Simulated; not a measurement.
# Carriers in TiO2

Wanted: the gap, valleys, effective masses and constant-relaxation-time transport of TiO2.

Program: an electronic-structure code. Level of theory: DFT PBEsol, scalar-relativistic, plane waves, PAW; PAW set soft_1. Results are calculated unless marked as measured.

## 1. Set-up

It takes space group I4/m (No. 87, tetragonal). The conventional cell has a = 8.702 Å, b = 8.702 Å, c = 3.775 Å, α = 90.00°, β = 90.00°, γ = 90.00°. Ti has 6 O at 1.80 to 2.26 Å nearest. O has 4 Ti at 1.95 to 2.26 Å nearest. Nearest to O lie 2 Ti at 1.80 to 1.81 Å. Farther neighbours and most contacts between anions are not listed.

## 2. A first look on a coarse mesh

A coarse mesh with broad smearing shows cheaply whether there is a gap and how far the cell is from rest. The later settings follow from it.

Contents of input.yaml:

```yaml
crystal:
  lattice:
    - [-4.3507577183, 4.3507577183, 1.8875555959]
    - [4.3507577183, -4.3507577183, 1.8875555959]
    - [4.3507577183, 4.3507577183, -1.8875555959]
  atoms:
    - { symbol: Ti, position: [0.2922817, 0.00285525, 0.29513695] }
    - { symbol: Ti, position: [0.00285525, 0.7077183, 0.71057354] }
    - { symbol: Ti, position: [0.99714475, 0.2922817, 0.28942646] }
    - { symbol: Ti, position: [0.7077183, 0.99714475, 0.70486305] }
    - { symbol: O, position: [0.49886382, 0.15078472, 0.64964854] }
    - { symbol: O, position: [0.16166201, 0.8403974, 0.00205942] }
    - { symbol: O, position: [0.15078471, 0.50113618, 0.65192089] }
    - { symbol: O, position: [0.15960259, 0.16166201, 0.32126461] }
    - { symbol: O, position: [0.8403974, 0.83833799, 0.67873539] }
    - { symbol: O, position: [0.84921528, 0.49886382, 0.34807911] }
    - { symbol: O, position: [0.83833799, 0.15960259, 0.99794058] }
    - { symbol: O, position: [0.50113618, 0.84921529, 0.35035146] }
kpoints:
  mp_grid: { grid: [6, 6, 6] }
hamiltonian:
  xc: pbesol
  pseudopotentials: { kind: paw, paw: { folder: soft_1 }, xc_functional: pbe }
scf:
  occupations: { method: gaussian, width: 0.1 }
output:
  forces: true
  stress: true
  eigenvalues: true
basis:
  ecutwfc: 600.0
```

Launch:

```
> dft run input.yaml --threads 4 --pin off --max-ram 10240MiB --backend cpu --events-out ev --progress --plain --runs-dir out
```

Numbers of over 12 decimals in the logs are rounded to 6 here.

The program printed:

```text
Engine: dft, aarch64-unknown-linux-gnu
Pseudopotentials: kind: paw
Pseudopotential: Ti, paw, valence charge 12, recommended cutoff 420 eV (normal), soft_1/Ti.paw
Pseudopotential: O, paw, valence charge 6, recommended cutoff 420 eV (normal), soft_1/O.paw
Functional definition: PBEsol
  exchange = pbesol_x
  correlation = pbesol_c
Crystal: 12 atoms, lattice volume = 142.919 Å³
Basis set: ecut = 600 eV, 4783 PW (Γ), exchange–correlation on 108×108×108 points (8 copies of the dense FFT grid, shifted against one another)
Bands: 60, of which v1, the nominal top of the filled ones, is band 48 counted from 1 (47 counted from 0)
Symmetry: 8 space group operations
Space group: I4/m (ITA 87), of the structure as read, at distance tolerance 5.2e-5 Å
k-points: 36 of 216
Non-local potential: Ti, projectors of the file, l = 0: 3, l = 1: 2, l = 2: 3, l = 3: 1
Non-local potential: O, projectors of the file, l = 0: 2, l = 1: 2, l = 2: 1
PAW form: soft (Blöchl's): semilocal exchange-correlation on the pseudo side does not see the compensation charge
PAW frozen core: Ti, regenerated for the run's functional, and the local potential with it (the file was generated under x = pbe(κ = 0.804, μ = 0.219515), c = pbe(β = 0.066725))
PAW frozen core: O, regenerated for the run's functional, and the local potential with it (the file was generated under x = pbe(κ = 0.804, μ = 0.219515), c = pbe(β = 0.066725))
PAW one-centre angular grid: Ti, 590 points (default); XC on 64 Gauss nodes
PAW one-centre angular grid: O, 110 points (default); XC on 64 Gauss nodes
Initial density: superposition of atomic densities (chi_scale 0.1, normalization cell, long waves kept (reshape's long-wave potential 0.09 eV rms))
Initial wavefunctions: pseudopotential atomic-orbital guess
Functional: x = pbesol(κ = 0.804, μ = 0.123457), c = pbesol(β = 0.046)
SCF iter   1: F=—  HF=-14399.716186 eV  |F-HF|=—  |Δ(HF+E_count)|=         —  Δρ=5.07e-2  dr2=4.35e0  ethr=3.10e-3  ⟨swp⟩=5.4  Hψ=7500  notcnv=0
preconditioner: auto → Resta (q_TF=auto, 2.553 Å⁻¹)  ε∞=7.5  [insulator: Δε(μ)=1.209 eV  Ē_g=9.743 eV  σ=0.100 eV  W_gap=1.00  n_scr=44 (ndim 8)  ℏωp=24.8 eV  f_vac=0.050  D(μ)=0.00/eV (n_scr^D=0)  ε∞_Penn≈7.5]
SCF iter   2: F=—  HF=-14399.270790 eV  |F-HF|=—  |Δ(HF+E_count)|=   4.45e-1  Δρ=3.01e-2  dr2=1.49e0  ethr=3.10e-3  ⟨swp⟩=2.9  Hψ=3777  notcnv=0  defer=188
SCF iter   3: F=—  HF=-14399.116001 eV  |F-HF|=—  |Δ(HF+E_count)|=   1.55e-1  Δρ=1.98e-2  dr2=7.16e-1  ethr=1.55e-3  ⟨swp⟩=2.0  Hψ=3215  notcnv=0  defer=49
automatic band count: iteration 3 solves 56 bands in place of 60: the levels show a gap, and the empty bands left out lie too high to hold charge; the band table lists the bands solved (type scf.n_extra_bands for more)
SCF iter   4: F=—  HF=-14399.005936 eV  |F-HF|=—  |Δ(HF+E_count)|=   1.10e-1  Δρ=4.90e-3  dr2=5.84e-2  ethr=7.46e-4  ⟨swp⟩=2.1  Hψ=3378  notcnv=0  defer=89
SCF iter   5: F=—  HF=-14399.022111 eV  |F-HF|=—  |Δ(HF+E_count)|=   1.62e-2  Δρ=5.22e-3  dr2=4.78e-2  ethr=6.08e-5  ⟨swp⟩=2.0  Hψ=3146  notcnv=0  defer=95
SCF iter   6: F=—  HF=-14399.022194 eV  |F-HF|=—  |Δ(HF+E_count)|=   8.24e-5  Δρ=1.95e-3  dr2=6.84e-3  ethr=4.98e-5  ⟨swp⟩=2.0  Hψ=2978  notcnv=0  defer=59
automatic band count: iteration 6 solves 55 bands in place of 56: the levels show a gap, and the empty bands left out lie too high to hold charge; the band table lists the bands solved (type scf.n_extra_bands for more)
SCF iter   7: F=—  HF=-14399.027739 eV  |F-HF|=—  |Δ(HF+E_count)|=   5.55e-3  Δρ=6.02e-4  dr2=7.93e-4  ethr=7.12e-6  ⟨swp⟩=2.0  Hψ=2760  notcnv=0  defer=59
SCF iter   8: F=—  HF=-14399.029796 eV  |F-HF|=—  |Δ(HF+E_count)|=   2.06e-3  Δρ=1.24e-4  dr2=4.69e-5  ethr=8.26e-7  ⟨swp⟩=2.0  Hψ=2907  notcnv=0  defer=59
SCF iter   9: F=—  HF=-14399.029636 eV  |F-HF|=—  |Δ(HF+E_count)|=   1.60e-4  Δρ=3.07e-5  dr2=1.69e-6  ethr=4.88e-8  ⟨swp⟩=3.0  Hψ=3357  notcnv=0  defer=59
SCF iter  10: F=—  HF=-14399.029639 eV  |F-HF|=—  |Δ(HF+E_count)|=   3.40e-6  Δρ=8.99e-6  dr2=1.35e-7  ethr=1.76e-9  ⟨swp⟩=2.7  Hψ=3570  notcnv=0  defer=59
SCF iter  11: F=-14399.029639 eV  HF=-14399.029639 eV  |F-HF|=1.63e-8  |Δ(HF+E_count)|=   2.23e-7  Δρ=4.31e-6  dr2=2.39e-8  ethr=1.04e-10  ⟨swp⟩=9.4  Hψ=7831  notcnv=0
SCF 1 converged in 11 iterations: F = -14399.029639 eV  dr2 = 2.39e-8
  greatest PAW one-centre occupation: 0.998 electrons in one spin orbital (limit 2), on the Ti atom at site 3 (counted from 0), in its partial waves of l = 0
SCF converged after 11 iterations
Free energy (F): -14399.029639 eV
Harris-Foulkes:  -14399.029639 eV  (|F-HF|=1.63e-8)
Internal energy: -14399.029639 eV  (E = F + TS)
E sigma→0 (E₀):  -14399.029639 eV
Fermi energy:    7.426428 eV
--- Per-component energies (eV) ---
  E_band       = -978.632037
  E_kinetic    = 2456.727601
  E_local      = -8187.535080  (includes V_loc(G=0)·N_el)
  E_nonlocal   = 656.905386
  E_hartree    = 3214.046071
  E_xc         = -1026.928447
  E_vxc        = -1306.072332  (∫ρ·V_xc dr)
  E_paw        = -5315.784057  (= ΣΔE_a)
  E_vpaw       = -1026.752873  (= ΣTr[D̂ρ^β])
  E_aug_tail   = 0.001463  (compensation charges beyond the density's cutoff)
  E_ewald      = -6197.302418
  E_core_change = 0.839841  (= ΣΔE_core)
  E_smearing   = -0.000000  (= −TS)
  E_closure    = 0.000000  (closes the sum)
  Σ components = -14399.029639   (vs F -14399.029639, Δ=0.00e0)
--- Forces (eV/Å), atoms counted from 1 ---
  atom   1  Ti     0.02437966    -0.14170533     0.00000000
  atom   2  Ti     0.14170533     0.02437966     0.00000000
  atom   3  Ti    -0.14170533    -0.02437966     0.00000000
  atom   4  Ti    -0.02437966     0.14170533     0.00000000
  atom   5  O      0.00589393     0.00769544     0.00000000
  atom   6  O     -0.00804939    -0.05641644     0.00000000
  atom   7  O     -0.00769544     0.00589393     0.00000000
  atom   8  O     -0.05641644     0.00804939     0.00000000
  atom   9  O      0.05641644    -0.00804939     0.00000000
  atom  10  O      0.00769544    -0.00589393     0.00000000
  atom  11  O      0.00804939     0.05641644    -0.00000000
  atom  12  O     -0.00589393    -0.00769544     0.00000000
  max |Σ_I F_I| component: 6.07e-18 eV/Å
--- Stress (GPa, compression-positive) ---
       -2.690906      -0.000000       0.000000
        0.000000      -2.690906       0.000000
        0.000000       0.000000      -2.132650
  P = ⅓ Tr σ = -2.5048 GPa (-25.048 kbar)
--- Band table (eV; the first three rows and the last of 36) ---
  k-point 0: bands = [... 44 lower, 5.6921, 5.6921, 5.6998, 5.9349, 8.2166, 9.6560, 9.6560, 9.7136, ... 3 higher]
  k-point 1: bands = [... 44 lower, 5.5620, 5.6630, 5.7164, 5.9934, 8.3278, 9.5734, 9.5934, 9.7084, ... 3 higher]
  k-point 2: bands = [... 44 lower, 5.4651, 5.6534, 5.7177, 5.9926, 8.6171, 9.3911, 9.4196, 9.8364, ... 3 higher]
  k-point 35: bands = [... 44 lower, 5.3994, 5.4743, 5.4743, 6.6362, 9.4850, 9.4850, 9.5363, 9.7291, ... 3 higher]
```

The job ended after 11 s (4 threads of Arm Neoverse V1, shared host; peak memory 0.91 GiB).

Numbers from this step:

```
free energy                         : -14399.0296 eV
pressure                            : -2.505 GPa
energy per atom                     : -1199.9191 eV
volume per atom                     : 11.91 Å³/atom
VBM k                               : -0.5, -0.5, -0.5
CBM k                               : 0, 0, 0
gap on the ground-state mesh        : 1.580 eV
direct gap on the ground-state mesh : 2.282 eV
```

Force by atom:

```
atom  x (eV/Å)  y (eV/Å)  z (eV/Å)   size
 Ti1     0.024    -0.142     0.000  0.144
 Ti2     0.142     0.024     0.000  0.144
 Ti3    -0.142    -0.024     0.000  0.144
 Ti4    -0.024     0.142     0.000  0.144
  O5     0.006     0.008     0.000  0.010
  O6    -0.008    -0.056     0.000  0.057
  O7    -0.008     0.006     0.000  0.010
  O8    -0.056     0.008     0.000  0.057
  O9     0.056    -0.008     0.000  0.057
 O10     0.008    -0.006     0.000  0.010
 O11     0.008     0.056     0.000  0.057
 O12    -0.006    -0.008     0.000  0.010
```

The cell starts stretched (-2.5 GPa), and the mesh shows a gap of 1.58 eV.

## 3. Relaxing the structure

Band edges move by tens of meV for each per cent of volume, so cell and ions are relaxed before anything is read from the bands.

input.yaml, as its differences from that of step 2:

```diff
@@ -19,3 +19,3 @@
 kpoints:
-  mp_grid: { grid: [6, 6, 6] }
+  mp_grid: { grid: [8, 8, 8] }
 hamiltonian:
@@ -24,3 +24,3 @@
 scf:
-  occupations: { method: gaussian, width: 0.1 }
+  occupations: { method: gaussian, width: 0.02 }
 output:
@@ -31 +31,6 @@
   ecutwfc: 600.0
+relax:
+  adjacent_minimum: "off"
+  f_tol: 0.005
+  max_steps: 80
+  cell: { stress_tol: 0.05 }
```

The program printed:

```text
[...]
Crystal: 12 atoms, lattice volume = 142.919 Å³
Basis set: ecut = 600 eV, 4783 PW (Γ), exchange–correlation on 108×108×108 points (8 copies of the dense FFT grid, shifted against one another)
Bands: 60, of which v1, the nominal top of the filled ones, is band 48 counted from 1 (47 counted from 0)
Symmetry: 8 space group operations
[...]
k-points: 78 of 512
[...]
SCF iter   1: F=—  HF=-14399.723695 eV  |F-HF|=—  |Δ(HF+E_count)|=         —  Δρ=5.07e-2  dr2=4.35e0  ethr=3.10e-3  ⟨swp⟩=5.8  Hψ=16031  notcnv=0  defer=8
[...]
SCF iter  11: F=-14399.029525 eV  HF=-14399.029525 eV  |F-HF|=1.50e-8  |Δ(HF+E_count)|=   1.92e-7  Δρ=3.55e-6  dr2=1.71e-8  ethr=1.04e-10  ⟨swp⟩=10.9  Hψ=19220  notcnv=0
SCF 1 converged in 11 iterations: F = -14399.029525 eV  dr2 = 1.71e-8
[...]
relax step   1: F+E_penalty+E_count = -14399.02952487 eV  Δ(F+E_penalty+E_count) = +0.000e0 eV  max|allowed force component| = 1.414e-1 eV/Å  Δτ_max = 0.0000 Å  P = -2.505 GPa  Ω = 142.919 Å³  (11 SCF iters, dr2 threshold 1.00e-7 eV, accepted)
Crystal: 12 atoms, lattice volume = 141.655 Å³
Basis set: ecut = 600 eV, 4743 PW (Γ), exchange–correlation on 108×108×108 points (8 copies of the dense FFT grid, shifted against one another)
[...]
iter 1 solved again at ethr=3.30e-6 eV; its pass at ethr=3.10e-3 eV (dr2=3.17e-3 eV) is discarded
[...]
SCF iter   7: F=-14399.042476 eV  HF=-14399.042475 eV  |F-HF|=8.61e-7  |Δ(HF+E_count)|=   6.37e-6  Δρ=1.05e-5  dr2=2.66e-7  ethr=1.25e-9  ⟨swp⟩=7.6  Hψ=19802  notcnv=0
the search or the solves at the SCF's close seem to have found levels that the self-consistency loop had missed (the run counts 2). By its estimate they hold under 1e-12 electrons; where the run keeps them, the occupations were computed again with them
SCF 2 converged in 7 iterations: F = -14399.042476 eV  dr2 = 2.66e-7
relax step   2: F+E_penalty+E_count = -14399.04247588 eV  Δ(F+E_penalty+E_count) = -1.295e-2 eV  max|allowed force component| = 6.419e-2 eV/Å  Δτ_max = 0.0014 Å  P = -0.719 GPa  Ω = 141.655 Å³  energy of the carried Pulay correction = +1.405e-4 eV  (7 SCF iters, dr2 threshold 1.20e-6 eV, accepted)
Crystal: 12 atoms, lattice volume = 141.181 Å³
[...]
SCF iter   6: F=-14399.043812 eV  HF=-14399.043811 eV  |F-HF|=8.23e-7  |Δ(HF+E_count)|=   1.10e-6  Δρ=1.73e-5  dr2=6.00e-7  ethr=1.25e-9  ⟨swp⟩=7.3  Hψ=19420  notcnv=0
SCF 3 converged in 6 iterations: F = -14399.043812 eV  dr2 = 6.00e-7
relax step   3: F+E_penalty+E_count = -14399.04381173 eV  Δ(F+E_penalty+E_count) = -1.336e-3 eV  max|allowed force component| = 1.229e-2 eV/Å  Δτ_max = 0.0013 Å  P = +0.015 GPa  Ω = 141.181 Å³  energy of the carried Pulay correction = +1.935e-4 eV  (6 SCF iters, dr2 threshold 1.20e-6 eV, accepted)
[...]
relax step   4: F+E_penalty+E_count = -14399.04383753 eV  Δ(F+E_penalty+E_count) = -2.580e-5 eV  max|allowed force component| = 8.014e-3 eV/Å  Δτ_max = 0.0005 Å  P = +0.009 GPa  Ω = 141.190 Å³  energy of the carried Pulay correction = +1.924e-4 eV  (6 SCF iters, dr2 threshold 9.43e-9 eV, accepted)
[...]
relax step   5: F+E_penalty+E_count = -14399.04385497 eV  Δ(F+E_penalty+E_count) = -1.744e-5 eV  max|allowed force component| = 1.323e-3 eV/Å  Δτ_max = 0.0009 Å  P = +0.002 GPa  Ω = 141.204 Å³  energy of the carried Pulay correction = +1.909e-4 eV  (6 SCF iters, dr2 threshold 4.01e-9 eV, accepted)
[...]
SCF iter   5: F=-14399.043665 eV  HF=-14399.043665 eV  |F-HF|=1.27e-11  |Δ(HF+E_count)|=  4.00e-11  Δρ=1.76e-7  dr2=8.47e-11  ethr=1.00e-12  ⟨swp⟩=4.6  Hψ=15397  notcnv=0
SCF 6 converged in 5 iterations: F = -14399.043665 eV  dr2 = 8.47e-11
[...]
relax step   6: F+E_penalty+E_count = -14399.04366512 eV  Δ(F+E_penalty+E_count) = +1.898e-4 eV  max|allowed force component| = 1.318e-3 eV/Å  Δτ_max = 0.0000 Å  P = +0.001 GPa  Ω = 141.204 Å³  stress off target by 1.75e-3 GPa  SCF on the basis re-selected at this cell (its energy is not comparable with the rows above)  (5 SCF iters)
basis re-selected at this cell: Δ(F+E_penalty+E_count) = +1.898e-4 eV, ΔP = -0.000 GPa vs the last step (what re-selecting the basis moved, of the pressure what is left beyond the Pulay correction that the steps carried, after the strain that the cell walked since its last selection, with what the two solves' SCF thresholds leave and, on support functions, any second-order correction that the steps lacked; it is no m [...]
SCF converged after 5 iterations
Free energy (F): -14399.043665 eV
[...]
Internal energy: -14399.043665 eV  (E = F + TS)
E sigma→0 (E₀):  -14399.043665 eV
Fermi energy:    7.583854 eV
[...]
--- Forces (eV/Å), atoms counted from 1 ---
  atom   1  Ti     0.00131771     0.00046679    -0.00000000
  atom   2  Ti    -0.00046679     0.00131771     0.00000000
  atom   3  Ti     0.00046679    -0.00131771     0.00000000
  atom   4  Ti    -0.00131771    -0.00046679    -0.00000000
  atom   5  O     -0.00012086    -0.00093014     0.00000000
  atom   6  O     -0.00081711    -0.00019509     0.00000000
  atom   7  O      0.00093014    -0.00012086    -0.00000000
  atom   8  O     -0.00019509     0.00081711     0.00000000
  atom   9  O      0.00019509    -0.00081711     0.00000000
  atom  10  O     -0.00093014     0.00012086    -0.00000000
  atom  11  O      0.00081711     0.00019509     0.00000000
  atom  12  O      0.00012086     0.00093014     0.00000000
  max |Σ_I F_I| component: 1.02e-17 eV/Å
--- Stress (GPa, compression-positive) ---
        0.001754       0.000000       0.000000
       -0.000000       0.001754      -0.000000
        0.000000       0.000000       0.000232
  P = ⅓ Tr σ = 0.0012 GPa (0.012 kbar)
--- Band table (eV; the first three rows and the last of 78) ---
  k-point 0: bands = [... 44 lower, 5.8421, 5.8421, 5.8495, 6.0712, 8.3855, 9.8544, 9.8544, 9.9186, ... 8 higher]
  k-point 1: bands = [... 44 lower, 5.7548, 5.8207, 5.8624, 6.1164, 8.4503, 9.8192, 9.8232, 9.8850, ... 8 higher]
  k-point 2: bands = [... 44 lower, 5.6344, 5.7993, 5.8682, 6.1419, 8.6303, 9.6866, 9.7065, 9.9686, ... 8 higher]
  k-point 77: bands = [... 44 lower, 5.5640, 5.6185, 5.6185, 6.7822, 9.6817, 9.6817, 9.7367, 9.9329, ... 8 higher]
--- Relaxed structure (5 steps of the walk, 5 accepted, 1 SCFs on fresh bases) ---
  F+E_penalty+E_count = -14399.04366512 eV   max|allowed force component| = 1.318e-3 eV/Å   (the final SCF, on the basis selected at the relaxed cell)
  cell:  # Å, volume = 141.2043 Å³
    - [-4.331813, 4.331813, 1.881259]
    - [4.331813, -4.331813, 1.881259]
    - [4.331813, 4.331813, -1.881259]
  atoms:
    - { symbol: Ti, position: [0.292198, 0.0027694, 0.294967] }
    - { symbol: Ti, position: [0.0027694, 0.707802, 0.710572] }
    - { symbol: Ti, position: [0.997231, 0.292198, 0.289428] }
    - { symbol: Ti, position: [0.707802, 0.997231, 0.705033] }
    - { symbol: O, position: [0.499031, 0.151040, 0.650071] }
    - { symbol: O, position: [0.161484, 0.840176, 0.00166004] }
    - { symbol: O, position: [0.151040, 0.500969, 0.652010] }
    - { symbol: O, position: [0.159824, 0.161484, 0.321308] }
    - { symbol: O, position: [0.840176, 0.838516, 0.678692] }
    - { symbol: O, position: [0.848960, 0.499031, 0.347990] }
    - { symbol: O, position: [0.838516, 0.159824, 0.998340] }
    - { symbol: O, position: [0.500969, 0.848960, 0.349929] }
```

Run time: 2.1 min. Hardware: 4 threads; peak memory 1.2 GiB.

Relaxation path:

```csv
step,energy less that of the first step (eV),largest force component (eV/Å),pressure (GPa),volume (Å³)
1,0.0000,0.1414,-2.50,142.92
2,-0.0130,0.0642,-0.72,141.65
3,-0.0143,0.0123,0.02,141.18
4,-0.0143,0.0080,0.01,141.19
5,-0.0143,0.0013,0.00,141.20
6*,-0.0141,0.0013,0.00,141.20
```

Relaxation steps marked * repeat the geometry before them on a plane-wave basis chosen anew for their cell, so energy and pressure can jump there.

The run keeps the 8 symmetry operations that it works with, so distortions that break them were not tested.

```
conventional cell, symmetrised  before  after  change
                         a (Å)   8.702  8.664  -0.4 %
                         b (Å)   8.702  8.664  -0.4 %
                         c (Å)   3.775  3.763  -0.3 %
              volume (Å³/atom)   11.91  11.77  -1.2 %
```

Numbers from this step:

| Property | Result |
| --- | --- |
| free energy | -14399.0437 eV |
| pressure | 0.001247 GPa |
| energy per atom | -1199.9203 eV |
| volume per atom | 11.77 Å³/atom |
| gap on the ground-state mesh | 1.603 eV |
| direct gap on the ground-state mesh | 2.314 eV |

The relaxation ends with a largest force component of 0.0013 eV/Å and a pressure of 0.00 GPa.

(Part 1 of 3 ends here.)

[Launcher and loader lines and one remark on files are left out of these logs.]

[Logs are printed without paths, hosts, clocks, repeated set-up lines and the standing remarks that a program may print on its own settings, such as how far it seeks lower states.]

[Hosts, paths, dates, database ids (printed as entryN), source tags and the programs' standing remarks are cut or masked in the printed files.]
